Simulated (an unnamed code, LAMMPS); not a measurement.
## Which site? P in place of Ge in amorphous Ge at 5.66 g/cm^3 (72 atoms)

At which site of amorphous Ge at 5.66 g/cm^3 (72 atoms) does P in place of Ge cost least, and what about the site decides it?

Main program and level: unnamed code; Kohn-Sham DFT, PBE, PAW (set soft_2), plane waves.

## Step 1: Starting point

The cell holds 72 atoms: 72 Ge. Cell: a = 11.536 Å, b = 11.536 Å, c = 11.536 Å, α = 90.0°, β = 90.0°, γ = 90.0°. 72 atoms (72 Ge) placed at random at 5.66 g/cm³, melted at 3500 K for 10 ps at fixed volume with the Tersoff potential (Tersoff, Phys. Rev. B 39, 5566 (1989)). Quenched from 3500 K to 300 K at 20 K/ps and fixed volume, annealed at 800 K for 20 ps, held 5 ps, then minimised at fixed cell.

What the set-up can't give: The quench rate of 20 K/ps is orders of magnitude faster than experiment, which tends to freeze in extra defects. The network of bonds at the start is that of the classical potential that made the cell, and needn't be the one that DFT or experiment would give. Only the Γ point is sampled, in a cell whose shortest periodic width is 12 Å.

## Step 2: Single point at the start

The forces at the start show how far the geometry lies from a minimum of this functional.

input.yaml

```yaml
crystal:
  lattice:
    - [11.5362, 0.0, 0.0]
    - [0.0, 11.5362, 0.0]
    - [0.0, 0.0, 11.5362]
  atoms:
    - { symbol: Ge, position: [0.99786, 0.81567, 0.73394] }
    - { symbol: Ge, position: [0.8567, 0.50382, 0.51203] }
    - { symbol: Ge, position: [0.81969, 0.6931, 0.64675] }
    - { symbol: Ge, position: [0.33681, 0.20924, 0.37513] }
    - { symbol: Ge, position: [0.44835, 0.1342, 0.53947] }
    - { symbol: Ge, position: [0.22174, 0.03684, 0.34884] }
    - { symbol: Ge, position: [0.95809, 0.84152, 0.25226] }
    - { symbol: Ge, position: [0.96658, 0.83386, 0.46273] }
    - { symbol: Ge, position: [0.86724, 0.33542, 0.84916] }
    - { symbol: Ge, position: [0.05146, 0.32608, 0.72755] }
    - { symbol: Ge, position: [0.64623, 0.88483, 0.84106] }
    - { symbol: Ge, position: [0.46455, 0.90162, 0.7366] }
    - { symbol: Ge, position: [0.96479, 0.13276, 0.46566] }
    - { symbol: Ge, position: [0.01293, 0.3369, 0.51895] }
    - { symbol: Ge, position: [0.29831, 0.76591, 0.5168] }
    - { symbol: Ge, position: [0.41537, 0.47701, 0.40068] }
    - { symbol: Ge, position: [0.71171, 0.20002, 0.7536] }
    - { symbol: Ge, position: [0.52541, 0.20678, 0.86241] }
    - { symbol: Ge, position: [0.63872, 0.68862, 0.29357] }
    - { symbol: Ge, position: [0.36631, 0.21037, 0.71679] }
    - { symbol: Ge, position: [0.00484, 0.83759, 0.95862] }
    - { symbol: Ge, position: [0.38954, 0.70101, 0.70932] }
    - { symbol: Ge, position: [0.75787, 0.08825, 0.4459] }
    - { symbol: Ge, position: [0.77926, 0.89655, 0.55079] }
    - { symbol: Ge, position: [0.35332, 0.90888, 0.24703] }
    - { symbol: Ge, position: [0.69566, 0.46417, 0.81823] }
    - { symbol: Ge, position: [0.29356, 0.71812, 0.30541] }
    - { symbol: Ge, position: [0.47584, 0.91209, 0.52165] }
    - { symbol: Ge, position: [0.80178, 0.00821, 0.73972] }
    - { symbol: Ge, position: [0.34438, 0.9399, 0.03803] }
    - { symbol: Ge, position: [0.27601, 0.93809, 0.83146] }
    - { symbol: Ge, position: [0.50044, 0.63735, 0.88231] }
    - { symbol: Ge, position: [0.45084, 0.59802, 0.22118] }
    - { symbol: Ge, position: [0.745, 0.49199, 0.32918] }
    - { symbol: Ge, position: [0.20928, 0.38952, 0.4168] }
    - { symbol: Ge, position: [0.89409, 0.39986, 0.20476] }
    - { symbol: Ge, position: [0.50374, 0.41936, 0.90958] }
    - { symbol: Ge, position: [0.18792, 0.72659, 0.79724] }
    - { symbol: Ge, position: [0.10239, 0.44686, 0.24005] }
    - { symbol: Ge, position: [0.10005, 0.66672, 0.233] }
    - { symbol: Ge, position: [0.77176, 0.79187, 0.16157] }
    - { symbol: Ge, position: [0.13777, 0.18164, 0.98343] }
    - { symbol: Ge, position: [0.49562, 0.55374, 0.58102] }
    - { symbol: Ge, position: [0.6215, 0.73523, 0.51263] }
    - { symbol: Ge, position: [0.63911, 0.23086, 0.54789] }
    - { symbol: Ge, position: [0.67403, 0.4369, 0.61192] }
    - { symbol: Ge, position: [0.71414, 0.68031, 0.83857] }
    - { symbol: Ge, position: [0.15297, 0.92468, 0.51619] }
    - { symbol: Ge, position: [0.86507, 0.00046, 0.94438] }
    - { symbol: Ge, position: [0.92912, 0.18893, 0.99281] }
    - { symbol: Ge, position: [0.18002, 0.50131, 0.75122] }
    - { symbol: Ge, position: [0.1224, 0.50578, 0.95976] }
    - { symbol: Ge, position: [0.13242, 0.98895, 0.07109] }
    - { symbol: Ge, position: [0.19201, 0.57154, 0.54529] }
    - { symbol: Ge, position: [0.42468, 0.40386, 0.10808] }
    - { symbol: Ge, position: [0.85021, 0.68411, 0.99693] }
    - { symbol: Ge, position: [0.67444, 0.08595, 0.24364] }
    - { symbol: Ge, position: [0.86856, 0.1883, 0.1945] }
    - { symbol: Ge, position: [0.37869, 0.42672, 0.73025] }
    - { symbol: Ge, position: [0.21643, 0.36193, 0.07879] }
    - { symbol: Ge, position: [0.68276, 0.95888, 0.05429] }
    - { symbol: Ge, position: [0.01705, 0.63113, 0.4437] }
    - { symbol: Ge, position: [0.58759, 0.35115, 0.37104] }
    - { symbol: Ge, position: [0.02195, 0.0255, 0.65844] }
    - { symbol: Ge, position: [0.39154, 0.72143, 0.04538] }
    - { symbol: Ge, position: [0.17367, 0.69952, 0.0218] }
    - { symbol: Ge, position: [0.17209, 0.13728, 0.7758] }
    - { symbol: Ge, position: [0.02764, 0.04981, 0.25905] }
    - { symbol: Ge, position: [0.91696, 0.4824, 0.00717] }
    - { symbol: Ge, position: [0.4961, 0.22628, 0.2163] }
    - { symbol: Ge, position: [0.5561, 0.90587, 0.31576] }
    - { symbol: Ge, position: [0.50289, 0.08619, 0.03715] }
kpoints:
  mp_grid: { grid: [1, 1, 1] }
hamiltonian:
  xc: pbe
scf:
  occupations: { method: fermi_dirac, width: 0.025 }
output:
  forces: true
```

The run is started by

```bash
$ dft run input.yaml --threads 8 --pin off --max-ram 15872MiB --backend cpu --events-out ev --progress --plain --runs-dir out
```

Numbers of over 12 decimals in the logs are rounded to 6 here.

Output:

```text
Engine: dft, x86_64-unknown-linux-gnu
Pseudopotentials: kind: paw
Pseudopotential: Ge, paw, valence charge 14, recommended cutoff 420 eV (normal), Ge.paw
[... 5 lines on functional and potentials left out ...]
Crystal: 72 atoms, lattice volume = 1535.283 Å³
Basis set: ecut = 420 eV, 30047 PW (Γ), exchange–correlation on 160×160×160 points (8 copies of the dense FFT grid, shifted against one another)
Bands: 576, of which v1, the nominal top of the filled ones, is band 504 counted from 1 (503 counted from 0)
Symmetry: 1 space group operations
Space group: P1 (ITA 1), of the structure as read, at distance tolerance 1.2e-4 Å
k-points: 1
[... 3 lines on functional and potentials left out ...]
Initial density: superposition of atomic densities (neutral atoms: chi_scale 0, normalization atom), corrected by the library's trained network
Initial wavefunctions: pseudopotential atomic-orbital guess
Functional: x = pbe(κ = 0.804, μ = 0.219515), c = pbe(β = 0.066725)
SCF iter   1: F=—  HF=-309216.296148 eV  |F-HF|=—  |Δ(HF+E_count)|=         —  Δρ=4.43e-3  dr2=1.08e0  ethr=1.77e-3  ⟨swp⟩=6.0  Hψ=2035  notcnv=0
preconditioner: auto → LDOS  [metal: Δε(μ)=0.015 eV  Ē_g=21.477 eV  σ=0.025 eV  W_gap=0.15  n_scr=436 (ndim 8)  ℏωp=30.1 eV  f_vac=0.052  D(μ)=44.57/eV (n_scr^D=304)  β→1.0]
SCF iter   2: F=—  HF=-309216.125538 eV  |F-HF|=—  |Δ(HF+E_count)|=   1.71e-1  Δρ=2.46e-3  dr2=1.61e-1  ethr=1.07e-4  ⟨swp⟩=4.0  Hψ=1205  notcnv=0  defer=55
SCF iter   3: F=—  HF=-309216.093701 eV  |F-HF|=—  |Δ(HF+E_count)|=   3.18e-2  Δρ=9.86e-4  dr2=5.97e-2  ethr=1.60e-5  ⟨swp⟩=2.0  Hψ=1042  notcnv=0  defer=55
SCF iter   4: F=—  HF=-309216.085319 eV  |F-HF|=—  |Δ(HF+E_count)|=   8.38e-3  Δρ=4.73e-4  dr2=1.62e-2  ethr=5.92e-6  ⟨swp⟩=3.0  Hψ=1116  notcnv=0  defer=55
SCF iter   5: F=—  HF=-309216.083455 eV  |F-HF|=—  |Δ(HF+E_count)|=   1.86e-3  Δρ=1.95e-4  dr2=2.24e-3  ethr=1.61e-6  ⟨swp⟩=2.0  Hψ=610  notcnv=0  defer=55
SCF iter   6: F=—  HF=-309216.083083 eV  |F-HF|=—  |Δ(HF+E_count)|=   3.72e-4  Δρ=7.41e-5  dr2=3.01e-4  ethr=2.22e-7  ⟨swp⟩=2.0  Hψ=998  notcnv=0  defer=55
SCF iter   7: F=—  HF=-309216.083082 eV  |F-HF|=—  |Δ(HF+E_count)|=   1.09e-6  Δρ=3.19e-5  dr2=5.17e-5  ethr=2.99e-8  ⟨swp⟩=2.0  Hψ=636  notcnv=0  defer=55
SCF iter   8: F=—  HF=-309216.083170 eV  |F-HF|=—  |Δ(HF+E_count)|=   8.87e-5  Δρ=1.31e-5  dr2=8.43e-6  ethr=5.13e-9  ⟨swp⟩=2.0  Hψ=1016  notcnv=0  defer=55
SCF iter   9: F=—  HF=-309216.083170 eV  |F-HF|=—  |Δ(HF+E_count)|=   5.95e-7  Δρ=6.06e-6  dr2=1.48e-6  ethr=8.36e-10  ⟨swp⟩=2.0  Hψ=1026  notcnv=0  defer=55
SCF iter  10: F=—  HF=-309216.083170 eV  |F-HF|=—  |Δ(HF+E_count)|=   1.24e-7  Δρ=2.63e-6  dr2=2.82e-7  ethr=1.47e-10  ⟨swp⟩=2.0  Hψ=1026  notcnv=0  defer=55
SCF iter  11: F=-309216.083170 eV  HF=-309216.083170 eV  |F-HF|=3.38e-8  |Δ(HF+E_count)|=   2.41e-8  Δρ=1.16e-6  dr2=5.13e-8  ethr=9.92e-12  ⟨swp⟩=4.0  Hψ=1591  notcnv=0
SCF 1 converged in 11 iterations: F = -309216.083170 eV  dr2 = 5.13e-8
  greatest PAW one-centre occupation: 0.998 electrons in one spin orbital (limit 2), on the Ge atom at site 21 (counted from 0), in its partial waves of l = 2
SCF converged after 11 iterations
Free energy (F): -309216.083170 eV
Harris-Foulkes:  -309216.083170 eV  (|F-HF|=3.38e-8)
Internal energy: -309215.990274 eV  (E = F + TS)
E sigma→0 (E₀):  -309216.036722 eV
Entropy (-TS):   -0.092895 eV (-1.290 meV/atom)
Fermi energy:    9.148539 eV
--- Per-component energies (eV) ---
  E_band       = -9983.627975
  E_kinetic    = 8035.896536
  E_local      = -175041.428086  (includes V_loc(G=0)·N_el)
  E_nonlocal   = 30054.451058
  E_hartree    = 76995.561915
  E_xc         = -5458.895511
  E_vxc        = -4672.264030  (∫ρ·V_xc dr)
  E_paw        = -145333.235264  (= ΣΔE_a)
  E_vpaw       = -22351.432803  (= ΣTr[D̂ρ^β])
  E_aug_tail   = 0.021680  (compensation charges beyond the density's cutoff)
  E_ewald      = -98468.362603
  E_smearing   = -0.092895  (= −TS)
  E_closure    = 0.000000  (closes the sum)
  Σ components = -309216.083170   (vs F -309216.083170, Δ=0.00e0)
--- Forces (eV/Å), atoms counted from 1 ---
  atom   1  Ge     0.57825004    -0.22051443     0.30516358
  atom   2  Ge     0.22772820    -0.30512456     0.03008466
  atom   3  Ge     0.12562894    -0.19484974    -0.31551244
  atom   4  Ge    -0.03479169     0.34263620    -0.23830603
  atom   5  Ge     0.06427233    -0.26105947    -0.26238474
  atom   6  Ge    -0.28833089     0.36333607    -0.14924294
  atom   7  Ge    -0.17810710     0.23539796     0.23609921
  atom   8  Ge    -0.33704619    -0.21290080    -0.21397035
  atom   9  Ge     0.37523751    -0.03827159    -0.42402613
  atom  10  Ge    -0.14225137    -0.10909379    -0.26660643
  atom  11  Ge    -0.02651061     0.04887548     0.44597062
  atom  12  Ge     0.40219700     0.09550246    -0.14347688
  atom  13  Ge     0.31050419    -0.01060527     0.10896246
  atom  14  Ge    -0.23303930    -0.00573284    -0.15784575
[...]
atom  71  Ge     0.04416553     0.07047872    -0.03710599
  atom  72  Ge     0.16175753    -0.16088871     0.03083098
  max |Σ_I F_I| component: 9.55e-6 eV/Å
```

Wall time 13 s (8 threads of Intel Xeon 6975P-C (Granite Rapids), shared host); peak memory 2.5 GiB; 91 s of CPU time.

Reading the cycles: dr2 is the Hartree energy of the density residual (eV), the measure of convergence; HF is the Harris–Foulkes estimate of the energy, which meets the free energy F at convergence.

The r.m.s. force at the start is 0.26 eV/Å.

## Step 3: Relaxation

With the cell held, the atoms are moved downhill towards a nearby minimum.

input.yaml

```yaml
crystal:
  lattice:
    - [11.5362, 0.0, 0.0]
    - [0.0, 11.5362, 0.0]
    - [0.0, 0.0, 11.5362]
  atoms:
    [... the 72 atom lines of step 2 ...]
kpoints:
  mp_grid: { grid: [1, 1, 1] }
hamiltonian:
  xc: pbe
scf:
  occupations: { method: fermi_dirac, width: 0.025 }
output:
  forces: true
relax:
  f_tol: 0.05
  max_steps: 150
```

Output:

```text
[...]
Crystal: 72 atoms, lattice volume = 1535.283 Å³
Basis set: ecut = 420 eV, 30047 PW (Γ), exchange–correlation on 160×160×160 points (8 copies of the dense FFT grid, shifted against one another)
Bands: 605, of which v1, the nominal top of the filled ones, is band 504 counted from 1 (503 counted from 0)
Symmetry: 1 space group operations
[...]
k-points: 1
[...]
SCF iter   1: F=—  HF=-309216.295312 eV  |F-HF|=—  |Δ(HF+E_count)|=         —  Δρ=4.43e-3  dr2=1.08e0  ethr=1.77e-3  ⟨swp⟩=6.0  Hψ=2144  notcnv=0
[...]
SCF iter   7: F=-309216.083134 eV  HF=-309216.083174 eV  |F-HF|=3.92e-5  |Δ(HF+E_count)|=   1.03e-5  Δρ=3.18e-5  dr2=5.17e-5  ethr=6.20e-9  ⟨swp⟩=2.0  Hψ=1661  notcnv=0
SCF 1 converged in 7 iterations: F = -309216.083134 eV  dr2 = 5.17e-5
[...]
relax step   1: F+E_penalty+E_count = -309216.08313441 eV  Δ(F+E_penalty+E_count) = +0.000e0 eV  max|allowed force component| = 7.933e-1 eV/Å  Δτ_max = 0.0000 Å  (7 SCF iters, dr2 threshold 6.25e-5 eV, accepted)
[...]
relax step   2: F+E_penalty+E_count = -309217.45159272 eV  Δ(F+E_penalty+E_count) = -1.368e0 eV  max|allowed force component| = 4.106e-1 eV/Å  Δτ_max = 0.1941 Å  (7 SCF iters, dr2 threshold 3.93e-5 eV, accepted)
[...]
relax step   3: F+E_penalty+E_count = -309217.96083273 eV  Δ(F+E_penalty+E_count) = -5.092e-1 eV  max|allowed force component| = 2.630e-1 eV/Å  Δτ_max = 0.2000 Å  (7 SCF iters, dr2 threshold 1.05e-5 eV, accepted)
relax step   4: F+E_penalty+E_count = -309218.22936299 eV  Δ(F+E_penalty+E_count) = -2.685e-1 eV  max|allowed force component| = 2.386e-1 eV/Å  Δτ_max = 0.1940 Å  (7 SCF iters, dr2 threshold 1.85e-5 eV, accepted)
relax step   5: F+E_penalty+E_count = -309218.39775069 eV  Δ(F+E_penalty+E_count) = -1.684e-1 eV  max|allowed force component| = 2.123e-1 eV/Å  Δτ_max = 0.1937 Å  (6 SCF iters, dr2 threshold 2.34e-5 eV, accepted)
relax step   6: F+E_penalty+E_count = -309218.55181366 eV  Δ(F+E_penalty+E_count) = -1.541e-1 eV  max|allowed force component| = 2.077e-1 eV/Å  Δτ_max = 0.1950 Å  (7 SCF iters, dr2 threshold 3.57e-5 eV, accepted)
relax step   7: F+E_penalty+E_count = -309218.65590335 eV  Δ(F+E_penalty+E_count) = -1.041e-1 eV  max|allowed force component| = 3.003e-1 eV/Å  Δτ_max = 0.1720 Å  (7 SCF iters, dr2 threshold 3.42e-5 eV, accepted)
relax step   8: F+E_penalty+E_count = -309218.77827804 eV  Δ(F+E_penalty+E_count) = -1.224e-1 eV  max|allowed force component| = 2.780e-1 eV/Å  Δτ_max = 0.1578 Å  (7 SCF iters, dr2 threshold 8.63e-5 eV, accepted)
relax step   9: F+E_penalty+E_count = -309218.91540855 eV  Δ(F+E_penalty+E_count) = -1.371e-1 eV  max|allowed force component| = 1.869e-1 eV/Å  Δτ_max = 0.1949 Å  (7 SCF iters, dr2 threshold 6.62e-5 eV, accepted)
relax step  10: F+E_penalty+E_count = -309219.02800092 eV  Δ(F+E_penalty+E_count) = -1.126e-1 eV  max|allowed force component| = 1.642e-1 eV/Å  Δτ_max = 0.1953 Å  (7 SCF iters, dr2 threshold 1.58e-5 eV, accepted)
relax step  11: F+E_penalty+E_count = -309219.10882236 eV  Δ(F+E_penalty+E_count) = -8.082e-2 eV  max|allowed force component| = 1.983e-1 eV/Å  Δτ_max = 0.1951 Å  (7 SCF iters, dr2 threshold 1.22e-5 eV, accepted)
relax step  12: F+E_penalty+E_count = -309219.16697086 eV  Δ(F+E_penalty+E_count) = -5.815e-2 eV  max|allowed force component| = 1.880e-1 eV/Å  Δτ_max = 0.1043 Å  (7 SCF iters, dr2 threshold 3.03e-5 eV, accepted)
relax step  13: F+E_penalty+E_count = -309219.23735415 eV  Δ(F+E_penalty+E_count) = -7.038e-2 eV  max|allowed force component| = 1.625e-1 eV/Å  Δτ_max = 0.1565 Å  (7 SCF iters, dr2 threshold 3.18e-5 eV, accepted)
relax step  14: F+E_penalty+E_count = -309219.32364117 eV  Δ(F+E_penalty+E_count) = -8.629e-2 eV  max|allowed force component| = 2.506e-1 eV/Å  Δτ_max = 0.1335 Å  (7 SCF iters, dr2 threshold 1.97e-5 eV, accepted)
relax step  15: F+E_penalty+E_count = -309219.44108662 eV  Δ(F+E_penalty+E_count) = -1.174e-1 eV  max|allowed force component| = 2.851e-1 eV/Å  Δτ_max = 0.1871 Å  (7 SCF iters, dr2 threshold 4.69e-5 eV, accepted)
relax step  16: F+E_penalty+E_count = -309219.59026717 eV  Δ(F+E_penalty+E_count) = -1.492e-1 eV  max|allowed force component| = 1.921e-1 eV/Å  Δτ_max = 0.0861 Å  (7 SCF iters, dr2 threshold 8.13e-5 eV, accepted)
relax step  17: F+E_penalty+E_count = -309219.79912412 eV  Δ(F+E_penalty+E_count) = -2.089e-1 eV  max|allowed force component| = 1.845e-1 eV/Å  Δτ_max = 0.1926 Å  (8 SCF iters, dr2 threshold 1.68e-5 eV, accepted)
relax step  18: F+E_penalty+E_count = -309219.99502387 eV  Δ(F+E_penalty+E_count) = -1.959e-1 eV  max|allowed force component| = 1.964e-1 eV/Å  Δτ_max = 0.1949 Å  (8 SCF iters, dr2 threshold 1.55e-5 eV, accepted)
relax step  19: F+E_penalty+E_count = -309220.19032157 eV  Δ(F+E_penalty+E_count) = -1.953e-1 eV  max|allowed force component| = 2.790e-1 eV/Å  Δτ_max = 0.1962 Å  (7 SCF iters, dr2 threshold 3.56e-5 eV, accepted)
relax step  20: F+E_penalty+E_count = -309220.39550181 eV  Δ(F+E_penalty+E_count) = -2.052e-1 eV  max|allowed force component| = 1.778e-1 eV/Å  Δτ_max = 0.1936 Å  (7 SCF iters, dr2 threshold 7.78e-5 eV, accepted)
relax step  21: F+E_penalty+E_count = -309220.54627064 eV  Δ(F+E_penalty+E_count) = -1.508e-1 eV  max|allowed force component| = 1.289e-1 eV/Å  Δτ_max = 0.1952 Å  (7 SCF iters, dr2 threshold 1.28e-5 eV, accepted)
relax step  22: F+E_penalty+E_count = -309220.67853005 eV  Δ(F+E_penalty+E_count) = -1.323e-1 eV  max|allowed force component| = 1.430e-1 eV/Å  Δτ_max = 0.1971 Å  (9 SCF iters, dr2 threshold 6.74e-6 eV, accepted)
relax step  23: F+E_penalty+E_count = -309220.76990075 eV  Δ(F+E_penalty+E_count) = -9.137e-2 eV  max|allowed force component| = 1.538e-1 eV/Å  Δτ_max = 0.1958 Å  (9 SCF iters, dr2 threshold 1.07e-5 eV, accepted)
relax step  24: F+E_penalty+E_count = -309220.82787255 eV  Δ(F+E_penalty+E_count) = -5.797e-2 eV  max|allowed force component| = 9.981e-2 eV/Å  Δτ_max = 0.1100 Å  (7 SCF iters, dr2 threshold 2.37e-5 eV, accepted)
relax step  25: F+E_penalty+E_count = -309220.85554956 eV  Δ(F+E_penalty+E_count) = -2.768e-2 eV  max|allowed force component| = 8.559e-2 eV/Å  Δτ_max = 0.0905 Å  (8 SCF iters, dr2 threshold 4.20e-6 eV, accepted)
relax step  26: F+E_penalty+E_count = -309220.86658320 eV  Δ(F+E_penalty+E_count) = -1.103e-2 eV  max|allowed force component| = 3.674e-2 eV/Å  Δτ_max = 0.0497 Å  (7 SCF iters, dr2 threshold 3.09e-6 eV, accepted)
[...]
relax step  27: F+E_penalty+E_count = -309220.86658371 eV  Δ(F+E_penalty+E_count) = -5.044e-7 eV  max|allowed force component| = 3.670e-2 eV/Å  Δτ_max = 0.0000 Å  (4 SCF iters, accepted)
SCF converged after 4 iterations
Free energy (F): -309220.866584 eV
[...]
Internal energy: -309220.865993 eV  (E = F + TS)
E sigma→0 (E₀):  -309220.866288 eV
Entropy (-TS):   -0.000591 eV (-0.008 meV/atom)
Fermi energy:    9.097186 eV
[...]
--- Forces (eV/Å), atoms counted from 1 ---
  atom   1  Ge    -0.02514153     0.02569911     0.00673067
  atom   2  Ge     0.00184465     0.00801234     0.00388724
  atom   3  Ge    -0.00741833    -0.02994337    -0.00418253
  atom   4  Ge    -0.01038289     0.00988598    -0.01283375
  atom   5  Ge     0.01784613    -0.00457574     0.00425005
  atom   6  Ge    -0.01430616     0.02421406     0.01913544
  atom   7  Ge    -0.01176503     0.00865707     0.01035054
  atom   8  Ge    -0.00177135     0.02826287    -0.00570553
  atom   9  Ge     0.01205485    -0.01128079    -0.01368268
  atom  10  Ge    -0.01567122     0.01399856     0.00291806
  atom  11  Ge    -0.00187513    -0.02815111    -0.02116332
  atom  12  Ge     0.00432906    -0.02460175     0.01256483
  atom  13  Ge    -0.00231070     0.00613048     0.00493555
  atom  14  Ge     0.00849236     0.01577721     0.01778626
[...]
atom  71  Ge     0.02455189     0.00206381    -0.00403653
  atom  72  Ge    -0.00629266    -0.00779370    -0.01673274
  max |Σ_I F_I| component: 1.07e-5 eV/Å
--- Relaxed structure (27 steps of the walk, 27 accepted, 0 SCFs on fresh bases) ---
  F+E_penalty+E_count = -309220.86658371 eV   max|allowed force component| = 3.670e-2 eV/Å
  atoms:
    - { symbol: Ge, position: [1.051349, 0.816015, 0.725613] }
    - { symbol: Ge, position: [0.835615, 0.493339, 0.511561] }
    - { symbol: Ge, position: [0.835434, 0.686968, 0.628651] }
    - { symbol: Ge, position: [0.312490, 0.221304, 0.343136] }
[...]
- { symbol: Ge, position: [0.589841, 0.180432, 0.00425019] }
```

Wall time 3.7 min (8 threads); peak memory 2.6 GiB.

The relaxation converged after 27 steps, 4.78 eV below its start, with a largest force component of 0.037 eV/Å.

(Continued in part 2 of 3.)

[Logs are printed without paths, hosts, clocks, repeated set-up lines and the standing remarks that a program may print on its own settings, such as how far it seeks lower states.]

[Hosts, paths, dates, database ids (printed as entryN), source tags and the programs' standing remarks are cut or masked in the printed files.]
